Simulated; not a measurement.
## Trilayer T-PtS2: surface electronic structure

Aim: the bands that angle-resolved photoemission would see on trilayer T-PtS2, and the vacuum level.

Program: an electronic-structure code. Level of theory: DFT, PBEsol, plane-wave PAW, default files, scalar-relativistic, in the first sound run; inputs show where later runs differ. Results are calculated unless marked as measured.

## 1. Set-up

The cell holds 9 atoms: 6 S and 3 Pt. Its edges and angles: a = 3.543 Å, b = 3.543 Å, c = 27.365 Å, α = 90.0°, β = 90.0°, γ = 120.0°. It derives from PtS2. How the cell was made: sheets cut from a layered crystal; 3 sheets. Regions: L1, 1 atom (1 S); L2, 1 atom (1 Pt); L3, 1 atom (1 S); mid, 3 atoms (2 S and 1 Pt); rest, 3 atoms (2 S and 1 Pt). Vacuum lies along c.

## 2. Relaxation

The cut or typed positions aren't at rest, and spectra shift with geometry, so the relaxation comes first. A dispersion term is on, which sets the spacing of the sheets.

Input file input.yaml:

```yaml
crystal:
  lattice:
    - [3.5432, 0.0, 0.0]
    - [-1.7716, 3.068501211, 0.0]
    - [0.0, 0.0, 27.3652152]
  atoms:
    - { symbol: S, position: [0.333333333, 0.666666667, 0.725929435] }
    - { symbol: Pt, position: [0.0, 0.0, 0.684131569] }
    - { symbol: S, position: [0.666666667, 0.333333333, 0.642333703] }
    - { symbol: S, position: [0.333333333, 0.666666667, 0.541797866] }
    - { symbol: Pt, position: [0.0, 0.0, 0.5] }
    - { symbol: S, position: [0.666666667, 0.333333333, 0.458202134] }
    - { symbol: S, position: [0.333333333, 0.666666667, 0.357666297] }
    - { symbol: Pt, position: [0.0, 0.0, 0.315868431] }
    - { symbol: S, position: [0.666666667, 0.333333333, 0.274070565] }
kpoints:
  mp_grid: { grid: [6, 6, 1] }
scf:
  occupations: { method: fermi_dirac, width: 0.02 }
  n_extra_bands: 9
hamiltonian:
  xc: pbesol
  pseudopotentials: { kind: paw }
  dispersion: d3bj
output:
  forces: true
  write_potential: true
  volumetric_format: []
relax:
  f_tol: 0.03
  max_steps: 45
```

Launch:

```sh
dft run input.yaml --threads 4 --pin off --max-ram 10240MiB --backend cpu --events-out ev --progress --plain --runs-dir out
```

Numbers of over 12 decimals in the logs are rounded to 6 here.

The program printed:

```text
scf.n_extra_bands = 9 over 45 filled bands (N_el = 90.0): the run solves 54 bands
Engine: dft, x86_64-unknown-linux-gnu
Pseudopotentials: kind: paw
Pseudopotential: S, paw, valence charge 6, recommended cutoff 420 eV (normal), S.paw
Pseudopotential: Pt, paw, valence charge 18, recommended cutoff 420 eV (normal), Pt.paw
Functional definition: PBEsol
  exchange = pbesol_x
  correlation = pbesol_c
Crystal: 9 atoms, lattice volume = 297.523 Å³
Basis set: ecut = 420 eV, 5785 PW (Γ), exchange–correlation on 48×48×384 points (8 copies of the dense FFT grid, shifted against one another)
Bands: 54, of which v1, the nominal top of the filled ones, is band 45 counted from 1 (44 counted from 0)
Symmetry: 12 space group operations
Space group: P-3m1 (ITA 164), of the structure as read, at distance tolerance 6.7e-5 Å
k-points: 7 of 36
Non-local potential: S, projectors of the file, l = 0: 2, l = 1: 2, l = 2: 2
Non-local potential: Pt, projectors of the file, l = 0: 3, l = 1: 2, l = 2: 2, l = 3: 1
PAW form: soft (Blöchl's): semilocal exchange-correlation on the pseudo side does not see the compensation charge
PAW frozen core: S, regenerated for the run's functional, and the local potential with it (the file was generated under x = pbe(κ = 0.804, μ = 0.219515), c = pbe(β = 0.066725))
PAW frozen core: Pt, regenerated for the run's functional, and the local potential with it (the file was generated under x = pbe(κ = 0.804, μ = 0.219515), c = pbe(β = 0.066725))
PAW one-centre angular grid: S, 110 points (default); XC on 64 Gauss nodes
PAW one-centre angular grid: Pt, 590 points (default); XC on 64 Gauss nodes
Initial density: superposition of atomic densities (neutral atoms: chi_scale 0, normalization atom), corrected by the library's trained network
Initial wavefunctions: pseudopotential atomic-orbital guess
Functional: x = pbesol(κ = 0.804, μ = 0.123457), c = pbesol(β = 0.046)
SCF iter   1: F=—  HF=-42467.132623 eV  |F-HF|=—  |Δ(HF+E_count)|=         —  Δρ=3.59e-3  dr2=5.98e-2  ethr=1.77e-3  ⟨swp⟩=10.9  Hψ=1867  notcnv=0
preconditioner: auto → Resta (q_TF=auto, 2.235 Å⁻¹)  ε∞=4.8  [insulator: Δε(μ)=1.104 eV  Ē_g=8.925 eV  σ=0.020 eV  W_gap=1.00  n_scr=60 (ndim 8)  ℏωp=17.5 eV  f_vac=0.443  D(μ)=0.00/eV (n_scr^D=0)  ε∞_Penn≈4.8  vacuum switching on, ρ_ref=5.8e-3 e/Å³]
SCF iter   2: F=—  HF=-42467.121571 eV  |F-HF|=—  |Δ(HF+E_count)|=   1.11e-2  Δρ=1.80e-3  dr2=1.03e-2  ethr=6.64e-5  ⟨swp⟩=3.1  Hψ=687  notcnv=0  defer=21
SCF iter   3: F=—  HF=-42467.120668 eV  |F-HF|=—  |Δ(HF+E_count)|=   9.03e-4  Δρ=7.35e-4  dr2=2.67e-3  ethr=1.15e-5  ⟨swp⟩=2.4  Hψ=658  notcnv=0  defer=21
SCF iter   4: F=—  HF=-42467.120389 eV  |F-HF|=—  |Δ(HF+E_count)|=   2.79e-4  Δρ=2.28e-4  dr2=2.39e-4  ethr=2.97e-6  ⟨swp⟩=2.0  Hψ=527  notcnv=0  defer=21
SCF iter   5: F=—  HF=-42467.120449 eV  |F-HF|=—  |Δ(HF+E_count)|=   6.01e-5  Δρ=1.29e-4  dr2=2.58e-4  ethr=2.65e-7  ⟨swp⟩=2.0  Hψ=571  notcnv=0  defer=21
SCF iter   6: F=-42467.120431 eV  HF=-42467.120436 eV  |F-HF|=4.42e-6  |Δ(HF+E_count)|=   1.35e-5  Δρ=4.17e-5  dr2=1.26e-5  ethr=2.50e-8  ⟨swp⟩=11.6  Hψ=3609  notcnv=0
SCF 1 converged in 6 iterations: F = -42467.120431 eV  dr2 = 1.26e-5
  greatest PAW one-centre occupation: 1.000 electrons in one spin orbital (limit 2), on the Pt atom at site 4 (counted from 0), in its partial waves of l = 0
relax step   1: F+E_penalty+E_count = -42467.12043145 eV  Δ(F+E_penalty+E_count) = +0.000e0 eV  max|allowed force component| = 9.650e-1 eV/Å  Δτ_max = 0.0000 Å  (6 SCF iters, dr2 threshold 2.25e-5 eV, accepted)
Initial density: handed on by an earlier stage of this run
Initial wavefunctions: those handed on with the density
iter 1 solved again at ethr=2.80e-4 eV; its pass at ethr=3.10e-3 eV (dr2=2.52e-1 eV) is discarded
SCF iter   1: F=—  HF=-42467.420933 eV  |F-HF|=—  |Δ(HF+E_count)|=         —  Δρ=1.73e-2  dr2=2.48e-1  ethr=2.80e-4  ⟨swp⟩=2.0  Hψ=1594  notcnv=0  defer=21
preconditioner: auto → Resta (q_TF=auto, 2.235 Å⁻¹)  ε∞=5.1  [insulator: Δε(μ)=0.869 eV  Ē_g=8.627 eV  σ=0.020 eV  W_gap=1.00  n_scr=60 (ndim 8)  ℏωp=17.5 eV  f_vac=0.445  D(μ)=0.00/eV (n_scr^D=0)  ε∞_Penn≈5.1  vacuum switching on, ρ_ref=5.4e-3 e/Å³]
SCF iter   2: F=—  HF=-42467.380560 eV  |F-HF|=—  |Δ(HF+E_count)|=   4.04e-2  Δρ=9.22e-3  dr2=6.88e-2  ethr=2.76e-4  ⟨swp⟩=2.0  Hψ=527  notcnv=0  defer=21
SCF iter   3: F=—  HF=-42467.375507 eV  |F-HF|=—  |Δ(HF+E_count)|=   5.05e-3  Δρ=2.62e-3  dr2=5.60e-2  ethr=7.65e-5  ⟨swp⟩=2.6  Hψ=608  notcnv=0  defer=21
SCF iter   4: F=—  HF=-42467.371106 eV  |F-HF|=—  |Δ(HF+E_count)|=   4.40e-3  Δρ=6.17e-4  dr2=2.58e-3  ethr=6.22e-5  ⟨swp⟩=2.3  Hψ=455  notcnv=0  defer=21
SCF iter   5: F=—  HF=-42467.370944 eV  |F-HF|=—  |Δ(HF+E_count)|=   1.62e-4  Δρ=2.53e-4  dr2=2.48e-4  ethr=2.86e-6  ⟨swp⟩=2.0  Hψ=586  notcnv=0  defer=21
SCF iter   6: F=-42467.370926 eV  HF=-42467.370923 eV  |F-HF|=3.30e-6  |Δ(HF+E_count)|=   2.10e-5  Δρ=5.91e-5  dr2=1.20e-5  ethr=6.47e-8  ⟨swp⟩=11.3  Hψ=3708  notcnv=0
SCF 2 converged in 6 iterations: F = -42467.370926 eV  dr2 = 1.20e-5
  greatest PAW one-centre occupation: 1.000 electrons in one spin orbital (limit 2), on the Pt atom at site 7 (counted from 0), in its partial waves of l = 0
relax step   2: F+E_penalty+E_count = -42467.37092582 eV  Δ(F+E_penalty+E_count) = -2.505e-1 eV  max|allowed force component| = 1.624e-1 eV/Å  Δτ_max = 0.1938 Å  (6 SCF iters, dr2 threshold 5.82e-5 eV, accepted)
iter 1 solved again at ethr=5.06e-4 eV; its pass at ethr=3.10e-3 eV (dr2=4.56e-1 eV) is discarded
SCF iter   1: F=—  HF=-42467.524560 eV  |F-HF|=—  |Δ(HF+E_count)|=         —  Δρ=2.52e-2  dr2=4.53e-1  ethr=5.06e-4  ⟨swp⟩=1.4  Hψ=1730  notcnv=0  defer=19
preconditioner: auto → Resta (q_TF=auto, 2.235 Å⁻¹)  ε∞=5.0  [insulator: Δε(μ)=0.773 eV  Ē_g=8.707 eV  σ=0.020 eV  W_gap=1.00  n_scr=60 (ndim 8)  ℏωp=17.5 eV  f_vac=0.461  D(μ)=0.00/eV (n_scr^D=0)  ε∞_Penn≈5.0  vacuum switching on, ρ_ref=5.5e-3 e/Å³]
SCF iter   2: F=—  HF=-42467.466067 eV  |F-HF|=—  |Δ(HF+E_count)|=   5.85e-2  Δρ=1.31e-2  dr2=1.19e-1  ethr=5.04e-4  ⟨swp⟩=2.0  Hψ=440  notcnv=0  defer=19
SCF iter   3: F=—  HF=-42467.466060 eV  |F-HF|=—  |Δ(HF+E_count)|=   7.80e-6  Δρ=3.03e-3  dr2=8.12e-2  ethr=1.32e-4  ⟨swp⟩=2.4  Hψ=580  notcnv=0  defer=19
SCF iter   4: F=—  HF=-42467.457579 eV  |F-HF|=—  |Δ(HF+E_count)|=   8.48e-3  Δρ=7.82e-4  dr2=5.42e-3  ethr=9.02e-5  ⟨swp⟩=2.4  Hψ=482  notcnv=0  defer=21
SCF iter   5: F=—  HF=-42467.457137 eV  |F-HF|=—  |Δ(HF+E_count)|=   4.42e-4  Δρ=4.06e-4  dr2=1.01e-3  ethr=6.02e-6  ⟨swp⟩=2.0  Hψ=584  notcnv=0  defer=21
SCF iter   6: F=—  HF=-42467.457277 eV  |F-HF|=—  |Δ(HF+E_count)|=   1.40e-4  Δρ=1.08e-4  dr2=1.03e-4  ethr=1.13e-6  ⟨swp⟩=2.4  Hψ=599  notcnv=0  defer=21
SCF iter   7: F=—  HF=-42467.457274 eV  |F-HF|=—  |Δ(HF+E_count)|=   2.76e-6  Δρ=4.20e-5  dr2=8.13e-6  ethr=1.15e-7  ⟨swp⟩=2.0  Hψ=524  notcnv=0  defer=21
SCF iter   8: F=—  HF=-42467.457276 eV  |F-HF|=—  |Δ(HF+E_count)|=   1.42e-6  Δρ=2.62e-5  dr2=3.24e-6  ethr=1.83e-9  ⟨swp⟩=11.9  Hψ=3199  notcnv=0
SCF iter   9: F=-42467.457276 eV  HF=-42467.457276 eV  |F-HF|=8.86e-8  |Δ(HF+E_count)|=   3.41e-7  Δρ=5.39e-6  dr2=8.62e-8  ethr=1.83e-9  ⟨swp⟩=11.0  Hψ=3116  notcnv=0
SCF 3 converged in 9 iterations: F = -42467.457276 eV  dr2 = 8.62e-8
relax step   3: F+E_penalty+E_count = -42467.45727562 eV  Δ(F+E_penalty+E_count) = -8.635e-2 eV  max|allowed force component| = 1.274e-1 eV/Å  Δτ_max = 0.1927 Å  (9 SCF iters, dr2 threshold 1.65e-6 eV, accepted)
[...]
relax step   4: F+E_penalty+E_count = -42467.51327118 eV  Δ(F+E_penalty+E_count) = -5.600e-2 eV  max|allowed force component| = 6.139e-2 eV/Å  Δτ_max = 0.1941 Å  (9 SCF iters, dr2 threshold 1.01e-6 eV, accepted)
SCF iter   1: F=—  HF=-42467.529836 eV  |F-HF|=—  |Δ(HF+E_count)|=         —  Δρ=8.52e-3  dr2=4.95e-2  ethr=5.50e-4  ⟨swp⟩=4.1  Hψ=891  notcnv=0  defer=21
preconditioner: auto → Resta (q_TF=auto, 2.235 Å⁻¹)  ε∞=4.9  [insulator: Δε(μ)=0.447 eV  Ē_g=8.831 eV  σ=0.020 eV  W_gap=1.00  n_scr=60 (ndim 8)  ℏωp=17.5 eV  f_vac=0.478  D(μ)=0.00/eV (n_scr^D=0)  ε∞_Penn≈4.9  vacuum switching on, ρ_ref=5.7e-3 e/Å³]
SCF iter   2: F=—  HF=-42467.520809 eV  |F-HF|=—  |Δ(HF+E_count)|=   9.03e-3  Δρ=4.51e-3  dr2=1.38e-2  ethr=5.50e-5  ⟨swp⟩=2.0  Hψ=658  notcnv=0  defer=21
SCF iter   3: F=—  HF=-42467.521020 eV  |F-HF|=—  |Δ(HF+E_count)|=   2.11e-4  Δρ=1.08e-3  dr2=2.09e-2  ethr=1.54e-5  ⟨swp⟩=2.1  Hψ=579  notcnv=0  defer=21
SCF iter   4: F=—  HF=-42467.519256 eV  |F-HF|=—  |Δ(HF+E_count)|=   1.76e-3  Δρ=2.64e-4  dr2=3.91e-4  ethr=1.54e-5  ⟨swp⟩=2.0  Hψ=468  notcnv=0  defer=21
SCF iter   5: F=—  HF=-42467.519249 eV  |F-HF|=—  |Δ(HF+E_count)|=   7.45e-6  Δρ=1.32e-4  dr2=7.15e-5  ethr=4.35e-7  ⟨swp⟩=2.0  Hψ=586  notcnv=0  defer=21
SCF iter   6: F=—  HF=-42467.519563 eV  |F-HF|=—  |Δ(HF+E_count)|=   3.15e-4  Δρ=3.78e-5  dr2=6.96e-6  ethr=7.94e-8  ⟨swp⟩=2.1  Hψ=565  notcnv=0  defer=21
SCF iter   7: F=—  HF=-42467.519563 eV  |F-HF|=—  |Δ(HF+E_count)|=   8.77e-9  Δρ=1.22e-5  dr2=6.80e-7  ethr=7.73e-9  ⟨swp⟩=2.0  Hψ=539  notcnv=0  defer=21
SCF iter   8: F=—  HF=-42467.519563 eV  |F-HF|=—  |Δ(HF+E_count)|=   1.01e-7  Δρ=7.17e-6  dr2=2.60e-7  ethr=7.56e-10  ⟨swp⟩=2.0  Hψ=579  notcnv=0  defer=21
SCF iter   9: F=-42467.519563 eV  HF=-42467.519563 eV  |F-HF|=5.07e-9  |Δ(HF+E_count)|=   1.73e-8  Δρ=2.02e-6  dr2=1.82e-8  ethr=1.11e-10  ⟨swp⟩=10.1  Hψ=2816  notcnv=0
SCF 5 converged in 9 iterations: F = -42467.519563 eV  dr2 = 1.82e-8
relax step   5: F+E_penalty+E_count = -42467.51956318 eV  Δ(F+E_penalty+E_count) = -6.292e-3 eV  max|allowed force component| = 9.178e-3 eV/Å  Δτ_max = 0.0646 Å  (9 SCF iters, accepted)
NSCF: frozen V_eff on 7 k-points
the search or the solves at the SCF's close seem to have found levels that the self-consistency loop had missed (the run counts 1). By its estimate they hold under 1e-12 electrons; where the run keeps them, the occupations were computed again with them
SCF converged after 9 iterations
Free energy (F): -42467.519563 eV
Harris-Foulkes:  -42467.519563 eV  (|F-HF|=5.07e-9)
Internal energy: -42467.519562 eV  (E = F + TS)
E sigma→0 (E₀):  -42467.519563 eV
Entropy (-TS):   -0.000001 eV (-0.000 meV/atom)
Fermi energy:    4.103934 eV
--- Per-component energies (eV) ---
  E_band       = -1627.051084
  E_kinetic    = 2556.726214
  E_local      = -92355.046488  (includes V_loc(G=0)·N_el)
  E_nonlocal   = 776.593282
  E_hartree    = 44865.710209
  E_xc         = -1360.324293
  E_vxc        = -1434.988522  (∫ρ·V_xc dr)
  E_paw        = -31452.438267  (= ΣΔE_a)
  E_vpaw       = -901.793050  (= ΣTr[D̂ρ^β])
  E_aug_tail   = 0.000538  (compensation charges beyond the density's cutoff)
  E_ewald      = 34503.034097
  E_disp       = -3.007494  (pairwise vdW)
  E_core_change = 1.232639  (= ΣΔE_core)
  E_smearing   = -0.000001  (= −TS)
  E_closure    = -0.000000  (closes the sum)
  Σ components = -42467.519563   (vs F -42467.519563, Δ=0.00e0)
--- Forces (eV/Å), atoms counted from 1 ---
  atom   1  S      0.00000000    -0.00000000    -0.00729211
  atom   2  Pt     0.00000000     0.00000000     0.00017779
  atom   3  S     -0.00000000     0.00000000    -0.00917823
  atom   4  S     -0.00000000    -0.00000000     0.00346580
  atom   5  Pt    -0.00000000     0.00000000     0.00000000
  atom   6  S      0.00000000     0.00000000    -0.00346580
  atom   7  S      0.00000000    -0.00000000     0.00917823
  atom   8  Pt     0.00000000    -0.00000000    -0.00017779
  atom   9  S      0.00000000     0.00000000     0.00729211
  max |Σ_I F_I| component: 1.16e-17 eV/Å
--- Band table (eV; the first three rows and the last of 7) ---
  k-point 0: bands = [... 41 lower, 2.4477, 2.4477, 3.0188, 3.8971, 5.3145, 5.3145, 5.9028, 5.9028, ... 5 higher]
  k-point 1: bands = [... 41 lower, 2.5407, 2.5428, 3.1213, 3.7067, 4.8909, 4.8925, 5.0709, 5.3543, ... 5 higher]
  k-point 2: bands = [... 41 lower, 1.8050, 1.9336, 2.3071, 2.9911, 4.4136, 4.8275, 5.0431, 5.5439, ... 5 higher]
  k-point 6: bands = [... 41 lower, 1.8079, 1.8079, 2.1172, 2.1172, 4.3915, 4.3915, 5.1455, 5.1455, ... 5 higher]
--- Relaxed structure (5 steps of the walk, 5 accepted, 0 SCFs on fresh bases) ---
  F+E_penalty+E_count = -42467.51956318 eV   max|allowed force component| = 9.178e-3 eV/Å
  atoms:
    - { symbol: S, position: [0.333333, 0.666667, 0.708085] }
    - { symbol: Pt, position: [0, 0, 0.663349] }
    - { symbol: S, position: [0.666667, 0.333333, 0.619913] }
    - { symbol: S, position: [0.333333, 0.666667, 0.543727] }
    - { symbol: Pt, position: [0, 0, 0.5] }
    - { symbol: S, position: [0.666667, 0.333333, 0.456273] }
    - { symbol: S, position: [0.333333, 0.666667, 0.380087] }
    - { symbol: Pt, position: [0, 0, 0.336651] }
    - { symbol: S, position: [0.666667, 0.333333, 0.291915] }
```

Wall time 9.4 s (4 threads of Intel Xeon 6975P-C (Granite Rapids), shared host); peak memory 0.81 GiB; 34 s of CPU time.

Relaxation path:

| step | energy less that of the first step (eV) | largest force component (eV/Å) |
| --- | --- | --- |
| 1 | 0.0000 | 0.9650 |
| 2 | -0.2505 | 0.1624 |
| 3 | -0.3368 | 0.1274 |
| 4 | -0.3928 | 0.0614 |
| 5 | -0.3991 | 0.0092 |

The run keeps the 12 symmetry operations that it works with, so distortions that break them were not tested.

The atoms that moved most (Å):

| atom | dx | dy | dz | length |
| --- | --- | --- | --- | --- |
| S3 | 0.000 | 0.000 | -0.614 | 0.614 |
| S7 | 0.000 | 0.000 | 0.614 | 0.614 |
| Pt2 | 0.000 | 0.000 | -0.569 | 0.569 |
| Pt8 | 0.000 | 0.000 | 0.569 | 0.569 |
| S9 | 0.000 | 0.000 | 0.488 | 0.488 |
| S1 | 0.000 | 0.000 | -0.488 | 0.488 |
| S4 | 0.000 | 0.000 | 0.053 | 0.053 |
| S6 | 0.000 | 0.000 | -0.053 | 0.053 |

A gap read on the k-mesh alone can miss the band edges.

Numbers from this step:

```
free energy                                                         : -42467.5196 eV
Fermi energy                                                        : 4.104 eV
symmetry operations                                                 : 12
gap on the k-mesh                                                   : 0.4519 eV
ionisation potential, upper face                                    : 5.214 eV
upper vacuum level less the lowest empty level (Kohn–Sham affinity) : 4.762 eV
ionisation potential, lower face                                    : 5.214 eV
```

The relaxation ends 44 meV an atom lower, with a largest force component of 0.0092 eV/Å.

(Continued in part 2 of 3.)

[Logs are printed without paths, hosts, clocks, repeated set-up lines and the standing remarks that a program may print on its own settings, such as how far it seeks lower states.]

[Hosts, paths, dates, database ids (printed as entryN), source tags and the programs' standing remarks are cut or masked in the printed files.]

[Maps of the electrostatic potential energy from the program leave out the sawtooth potential of an applied field or a dipole correction, so their vacuum need not be flat; work functions include it.]
